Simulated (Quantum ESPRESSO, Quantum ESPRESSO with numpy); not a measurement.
**TiO2 (Anatase): polar coupling, polarons and model mobilities**

Aim: how strongly do carriers in TiO2 (Anatase) couple to the lattice, and what mobility can be expected? The cell was relaxed beforehand at this level; its volume lies 0.3 % under that of the starting entry.

Method: DFT PBEsol, scalar-relativistic, plane waves, GBRV ultrasoft pseudopotentials, in Quantum ESPRESSO 7.5.

This is a report of a sequence of runs, with most program output left out.

### Step 1. The starting structure

The structure is tetragonal, space group I4_1/amd (No. 141). Conventional cell: a = 3.772 Å, b = 3.772 Å, c = 9.551 Å, α = 90.00°, β = 90.00°, γ = 90.00°. Nearest to Ti lie 6 O at 1.93 to 1.98 Å. Nearest to O lie 3 Ti at 1.93 to 1.98 Å. Farther neighbours and most contacts between anions are not listed.

### Step 2. Ground state

The self-consistent density of the unstrained cell, on which its band runs build.

Contents of scf.in:

```
&CONTROL
  calculation = 'scf'
  prefix      = 'x'
  outdir      = './tmp'
  pseudo_dir  = './pseudo'
  tprnfor     = .true.
  tstress     = .true.
/
&SYSTEM
  ibrav       = 0
  nat         = 6
  ntyp        = 2
  ecutwfc     = 45.0
  ecutrho     = 270.0
  occupations = 'fixed'
  nbnd        = 26
/
&ELECTRONS
  conv_thr         = 1.0d-12
  mixing_beta      = 0.7
  electron_maxstep = 100
/
ATOMIC_SPECIES
 Ti     47.8670  Ti.upf
 O      15.9990  O.upf
CELL_PARAMETERS angstrom
    -1.886149862    1.886149862    4.775344986
     1.886149862   -1.886149862    4.775344986
     1.886149862    1.886149862   -4.775344986
ATOMIC_POSITIONS crystal
 Ti     0.000000000   0.000000000   0.000000000
 Ti     0.750000000   0.250000000   0.500000000
 O      0.207620695   0.207620695   0.000000000
 O      0.957620695   0.457620695   0.500000000
 O      0.542379305   0.042379305   0.500000000
 O      0.792379305   0.792379305   0.000000000
K_POINTS automatic
 8 8 8 0 0 0
```

On the command line:

```console
$ OMP_NUM_THREADS=1 mpirun -n 4 pw.x -nk 4 -in scf.in > scf.out
```

Wall time 70 s (4 MPI ranks of Arm Neoverse V1, shared host); peak memory 0.11 GiB.

Numbers from this step:

| Quantity | Value |
| --- | --- |
| free energy | -5006.8483 eV |
| energy per atom | -834.4747 eV |
| volume per atom | 11.33 Å³ |
| pressure | 0.002667 GPa |
| gap on the ground-state mesh | 2.144 eV |

At this level the gap is 2.14 eV on the k-mesh of the self-consistent run, which can miss the band edges.

### Step 3. Effective masses

Central differences along 13 directions give the curvature at each extremum. Two step lengths are used, which the caption names.

Contents of bands.in:

```
&CONTROL
  verbosity = 'high'
  calculation = 'bands'
  prefix      = 'x'
  outdir      = './tmp'
  pseudo_dir  = './pseudo'
/
&SYSTEM
  nbnd = 36
  ibrav       = 0
  nat         = 6
  ntyp        = 2
  ecutwfc     = 45.0
  ecutrho     = 270.0
  occupations = 'fixed'
/
&ELECTRONS
  diago_full_acc = .true.
  diago_thr_init = 1.0d-9
  conv_thr         = 1.0d-12
  mixing_beta      = 0.7
  electron_maxstep = 100
/
ATOMIC_SPECIES
 Ti     47.8670  Ti.upf
 O      15.9990  O.upf
CELL_PARAMETERS angstrom
    -1.886149862    1.886149862    4.775344986
     1.886149862   -1.886149862    4.775344986
     1.886149862    1.886149862   -4.775344986
ATOMIC_POSITIONS crystal
 Ti     0.000000000   0.000000000   0.000000000
 Ti     0.750000000   0.250000000   0.500000000
 O      0.207620695   0.207620695   0.000000000
 O      0.957620695   0.457620695   0.500000000
 O      0.542379305   0.042379305   0.500000000
 O      0.792379305   0.792379305   0.000000000
K_POINTS crystal
 159
   0.000000000  0.000000000  0.000000000 1
  -0.002401521  0.002401521  0.002401521 1
   0.002401521 -0.002401521  0.002401521 1
   0.006080158  0.006080158 -0.006080158 1
   0.000000000  0.000000000  0.003396263 1
  -0.003396263  0.003396263  0.000000000 1
   0.002601190  0.005997453 -0.002601190 1
  -0.005997453 -0.002601190  0.005997453 1
      [... 151 more points cut here ...]
```

On the command line:

```console
$ OMP_NUM_THREADS=1 mpirun -n 4 pw.x -nk 4 -in bands.in > bands.out
```

Wall time 57 s (4 MPI ranks); peak memory 0.08 GiB; 3.8 min of CPU time.

This step gave:

```
gap                             : 2.101 eV
least direct gap at the extrema : 2.580 eV
```

Principal masses from central differences at 0.008 and 0.03 1/Å; none where several bands meet, where no mass tensor could be fitted or where the gap at the point is too small for a parabola; 0.04 and 0.08 1/Å away from Γ, extrapolated to zero step, since the plane-wave count jumps with k. Band extrema:

```
      band     point   k1   k2      k3  valleys in the zone  degeneracy  E - E_VBM (eV)  direct gap there (eV)  m1 (m_e)  m2 (m_e)  m3 (m_e)  DOS mass of one valley (m_e)  conductivity mass (m_e)  non-parabolicity (1/eV)
conduction         Γ    0    0       0                    1           1           2.101                   2.58     0.394     0.394      3.86                         0.843                    0.563                        -
   valence  Γ-X 0.87    0    0  0.4362                    4           1               0                  3.233     0.899      1.71      2.24                          1.51                      1.4                        -
   valence         M  0.5  0.5    -0.5                    1           2         -0.1185                  2.581         -         -         -                             -                        -                        -
```

The refined gap is 2.101 eV, 43 meV under the value on the ground-state mesh, which misses an extremum.

### Step 4. Linear response at Γ

The response to fields and displacements at Γ gives ε∞, the Born charges and the optical modes.

Contents of ph.in:

```
phonons
&INPUTPH
  prefix = 'x'
  outdir = './tmp'
  fildyn = 'g.dyn'
  tr2_ph = 1.0d-16
  epsil  = .true.
/
0.000000000 0.000000000 0.000000000
```

scf.in is that of step 2.

On the command line:

```console
$ OMP_NUM_THREADS=1 mpirun -n 4 ph.x -nk 4 -in ph.in > ph.out
```

The job ended after 44 min (4 MPI ranks; peak memory 0.2 GiB).

ε∞:

```
6.85 0.00 0.00
0.00 6.85 0.00
0.00 0.00 6.28
```

Born charge (rows field, columns displacement), before the sum rule (e), principal values of the symmetric part by kind of site:

```
atom  atoms with these values    low  middle   high   mean
 Ti1                        2   5.73    6.55   6.55   6.28
  O3                        4  -5.44   -2.87  -1.12  -3.14
```

In full for O3:

```
-1.12  0.00  0.00
 0.00 -5.44  0.00
 0.00  0.00 -2.87
```

Normalised displacements of the dynamical-matrix file; no sum rule. The modes at Γ (shares of kinetic energy by element, %) (negative means imaginary):

```
mode  frequency (cm⁻¹)          symmetry  Ti %  O %
   1             -10.4   E_u X_5' M_5' I    60   40
   2             -10.4   E_u X_5' M_5' I    60   40
   3             -10.1  A_2u X_4' M_4' I    60   40
   4             133.7     E_g X_5 M_5 R    99    1
   5             133.7     E_g X_5 M_5 R    99    1
   6             169.3     E_g X_5 M_5 R     0  100
   7             169.3     E_g X_5 M_5 R     0  100
   8             228.1   E_u X_5' M_5' I    37   63
   9             228.1   E_u X_5' M_5' I    37   63
  10             328.7  A_2u X_4' M_4' I    40   60
  11             373.5    B_1g X_2 M_2 R   100    0
  12             419.2   E_u X_5' M_5' I     2   98
  13             419.2   E_u X_5' M_5' I     2   98
  14             490.7    B_1g X_2 M_2 R     0  100
  15             512.6    A_1g X_1 M_1 R     0  100
  16             537.5    B_2u X_3' M_3'     0  100
  17             619.5     E_g X_5 M_5 R     0  100
  18             619.5     E_g X_5 M_5 R     0  100
```

Displacements in mode 4 (133.7 cm⁻¹), the largest set to 1:
```
Ti1 -0.05 -1.00  0.00
Ti2  0.05  1.00  0.00
O3  -0.01  0.08  0.00
O4   0.00  0.12  0.00
O5   0.01 -0.08  0.00
O6   0.00 -0.12  0.00
```

Displacements in mode 11 (373.5 cm⁻¹), the largest set to 1:
```
Ti1  0.00  0.00 -1.00
Ti2  0.00  0.00  1.00
O3   0.00  0.00  0.08
O4   0.00  0.00 -0.08
O5   0.00  0.00 -0.08
O6   0.00  0.00  0.08
```

The three lowest modes stand at up to 10 cm⁻¹ in size, where pure translations would give zero.

### Step 5. Modes, infrared intensities and the static constant

The dynamical matrix is diagonalised with the sum rule, and the modes' dipoles give the ionic part of the static constant.

Contents of dynmat.in:

```
&INPUT
  fildyn = 'g.dyn'
  asr    = 'simple'
  fileig = 'dynmat.eig'
  lperm  = .true.
/
```

On the command line:

```console
$ dynmat.x -in dynmat.in > dynmat.out
```

The job ended after 0.47 s (1 thread; peak memory 0.19 GiB).

Unit eigenvectors of the mass-weighted matrix after the sum rule; no LO-TO term. The modes at Γ (shares of kinetic energy by element, %):

```
mode  frequency (cm⁻¹)          symmetry  Ti %  O %
   1               0.0   E_u X_5' M_5' I    60   40
   2               0.0   E_u X_5' M_5' I    60   40
   3               0.0  A_2u X_4' M_4' I    60   40
   4             134.4     E_g X_5 M_5 R    99    1
   5             134.4     E_g X_5 M_5 R    99    1
   6             169.3     E_g X_5 M_5 R     0  100
   7             169.3     E_g X_5 M_5 R     0  100
   8             228.2   E_u X_5' M_5' I    38   62
   9             228.2   E_u X_5' M_5' I    38   62
  10             328.8  A_2u X_4' M_4' I    40   60
  11             373.7    B_1g X_2 M_2 R   100    0
  12             419.2   E_u X_5' M_5' I     2   98
  13             419.2   E_u X_5' M_5' I     2   98
  14             490.8    B_1g X_2 M_2 R     0  100
  15             512.6    A_1g X_1 M_1 R     0  100
  16             537.5    B_2u X_3' M_3'     0  100
  17             619.5     E_g X_5 M_5 R     0  100
  18             619.5     E_g X_5 M_5 R     0  100
```

Each mode apart, no LO-TO term. Lines of the infrared spectrum (strongest = 100):

```
position (cm⁻¹)  lines merged             label  IR intensity, relative
            134             2     E_g X_5 M_5 R                     0.0
            169             2     E_g X_5 M_5 R                     0.0
            228             2   E_u X_5' M_5' I                     100
            329             1  A_2u X_4' M_4' I                      54
            374             1    B_1g X_2 M_2 R                     0.0
            419             2   E_u X_5' M_5' I                      78
            491             1    B_1g X_2 M_2 R                     0.0
            513             1    A_1g X_1 M_1 R                     0.0
            538             1    B_2u X_3' M_3'                     0.0
            619             2     E_g X_5 M_5 R                     0.0
```

ε₀ (ions relaxed, fixed cell):

```
61.23  0.00  0.00
 0.00 61.23  0.00
 0.00  0.00 29.26
```

The highest mode in this list at Γ, 619.5 cm⁻¹, is mostly motion of O (100 % of the kinetic energy). The infrared spectrum is led by the line at 228 cm⁻¹ (E_u X_5' M_5' I), followed by 419 (E_u X_5' M_5' I) and 329 (A_2u X_4' M_4' I).

### Step 6. Zone-centre modes with the field of longitudinal waves

Contents of dynmat.in:

```
&INPUT
  fildyn = 'g.dyn'
  asr    = 'simple'
  fileig = 'dynmat.eig'
  q(1)   = 1.0
  q(2)   = 0.0
  q(3)   = 0.0
/
```

On the command line:

```console
$ dynmat.x -in dynmat.in > dynmat.out
```

The job ended after 0.46 s (1 thread; peak memory 0.19 GiB).

### Step 7. Zone-centre modes with the field of longitudinal waves

Contents of dynmat.in:

```
&INPUT
  fildyn = 'g.dyn'
  asr    = 'simple'
  fileig = 'dynmat.eig'
  q(1)   = 0.0
  q(2)   = 0.0
  q(3)   = 1.0
/
```

On the command line:

```console
$ dynmat.x -in dynmat.in > dynmat.out
```

It took 0.46 s on 1 thread; peak memory 0.19 GiB.

### Step 8. Models fed with these numbers

The masses and dielectric data now enter closed formulas: Feynman's polaron for polar coupling.

This step: DFT PBEsol, scalar-relativistic, plane waves, GBRV ultrasoft pseudopotentials (Quantum ESPRESSO with numpy post-processing).

Numbers from this step:

```
electron hydrogenic level          : 2.99 meV, effective-mass donor or acceptor, conductivity mass and static constant
electron bohr radius               : 47.6 Å
hole hydrogenic level              : 7.44 meV, effective-mass donor or acceptor, conductivity mass and static constant
hole bohr radius                   : 19.1 Å
Fröhlich estimate of the gap shift : -318 meV, zero-point, weak-coupling estimate
Wannier exciton binding            : 123, 2.13 meV, with eps_inf and with eps_static
```

Isotropic Froehlich model, one effective LO mode; binding, v, w, mass and radius near 0 K, while the mobility takes v and w at 300 K. Polarons, by row:

```
 carrier  Froehlich alpha  alpha hw (meV)  Feynman binding energy (meV)     v     w  model mass v²/w² (band masses)  radius (Å)  Hellwarth mobility at 300 K (cm²/Vs)
electron             1.43             136                           139  3.12  2.75                            1.28        14.5                                  73.7
    hole             1.92             182                           188  3.19  2.68                            1.41        9.28                                  19.7
```

Polar modes alone. Table of electron mobility, Hellwarth polaron by temperature:

```
temperature (K)  electron mobility, Hellwarth polaron (cm²/Vs)
            100                                          43700
            150                                           1610
            200                                            332
            300                                           73.7
            400                                           36.1
            500                                           23.9
            700                                             15
```

Polar modes alone. Hole mobility, Hellwarth polaron against temperature:

```
temperature (K)  hole mobility, Hellwarth polaron (cm²/Vs)
            100                                      11800
            150                                        433
            200                                       88.9
            300                                       19.7
            400                                       9.65
            500                                       6.39
            700                                       4.05
```

Formulas: α = (e²/4πε₀ħ)(1/ε∞ − 1/ε₀)√(m/2ħω) with the density-of-states mass of one valley; Feynman's variational v and w at temperature (Ōsaka), with Hellwarth's mobility on the conductivity mass; acoustic rate ∝ D² kT g(E)/C; Brooks–Herring impurities; elastic rates added at each energy, and the polar term solved with its in-scattering on Rode's ladder of energies E ± ħω; hydrogenic level 13.6 eV · m/ε₀² on the conductivity mass.

The models took:

| Item | Value |
| --- | --- |
| masses from | DFT PBEsol, scalar-relativistic, plane waves, GBRV ultrasoft pseudopotentials  |
| coupling from | DFT PBEsol, scalar-relativistic, plane waves, GBRV ultrasoft pseudopotentials  |
| ε∞ | 6.659  |
| ε static | 50.57  |
| LO energy | 94.85 meV, effective (Hellwarth-Biaggio B) |
| electron DOS mass | 0.843 m_e, one valley and band |
| electron conductivity mass | 0.563 m_e |
| electron valleys or bands | 1  |
| hole DOS mass | 1.51 m_e, one valley and band |
| hole conductivity mass | 1.4 m_e |
| hole valleys or bands | 4  |

### Step 9. Outcome

* electron polaron: α = 1.43, binding 139 meV, Hellwarth mobility (polar modes) 73.7 cm²/Vs at 300 K
* hole polaron: α = 1.92, binding 188 meV, Hellwarth mobility (polar modes) 19.7 cm²/Vs at 300 K
* electron hydrogenic level: 2.99 meV, effective-mass donor or acceptor, conductivity mass and static constant
* electron bohr radius: 47.6 Å
* hole hydrogenic level: 7.44 meV, effective-mass donor or acceptor, conductivity mass and static constant
* hole bohr radius: 19.1 Å
* Fröhlich estimate of the gap shift: -318 meV, zero-point, weak-coupling estimate
* Wannier exciton binding: 123, 2.13 meV, with eps_inf and with eps_static

Both carriers couple with intermediate strength, and form large polarons of raised mass. No relaxation-time mobility is given for the electron: no elastic constants were obtained for the acoustic part. No relaxation-time mobility is given for the hole: no elastic constants were obtained for the acoustic part. The continuum model cannot tell whether a carrier traps itself on a few atoms, as holes do in many halides and oxides. The masses differ strongly by direction, which one averaged mobility hides. These are closed-form models on parabolic, isotropic bands, good for trends. They leave out intervalley, optical deformation and piezoelectric scattering, so where polar coupling is weak the mobilities can be several times too high, for holes up to ten times. Semilocal functionals usually give gaps that are too small, and light masses that are too light along with them.

[Launcher and loader lines and one remark on files are left out of these logs.]

[Logs are printed without paths, hosts, clocks, repeated set-up lines and the standing remarks that a program may print on its own settings, such as how far it seeks lower states.]

[Hosts, paths, dates, database ids (printed as entryN), source tags and the programs' standing remarks are cut or masked in the printed files.]
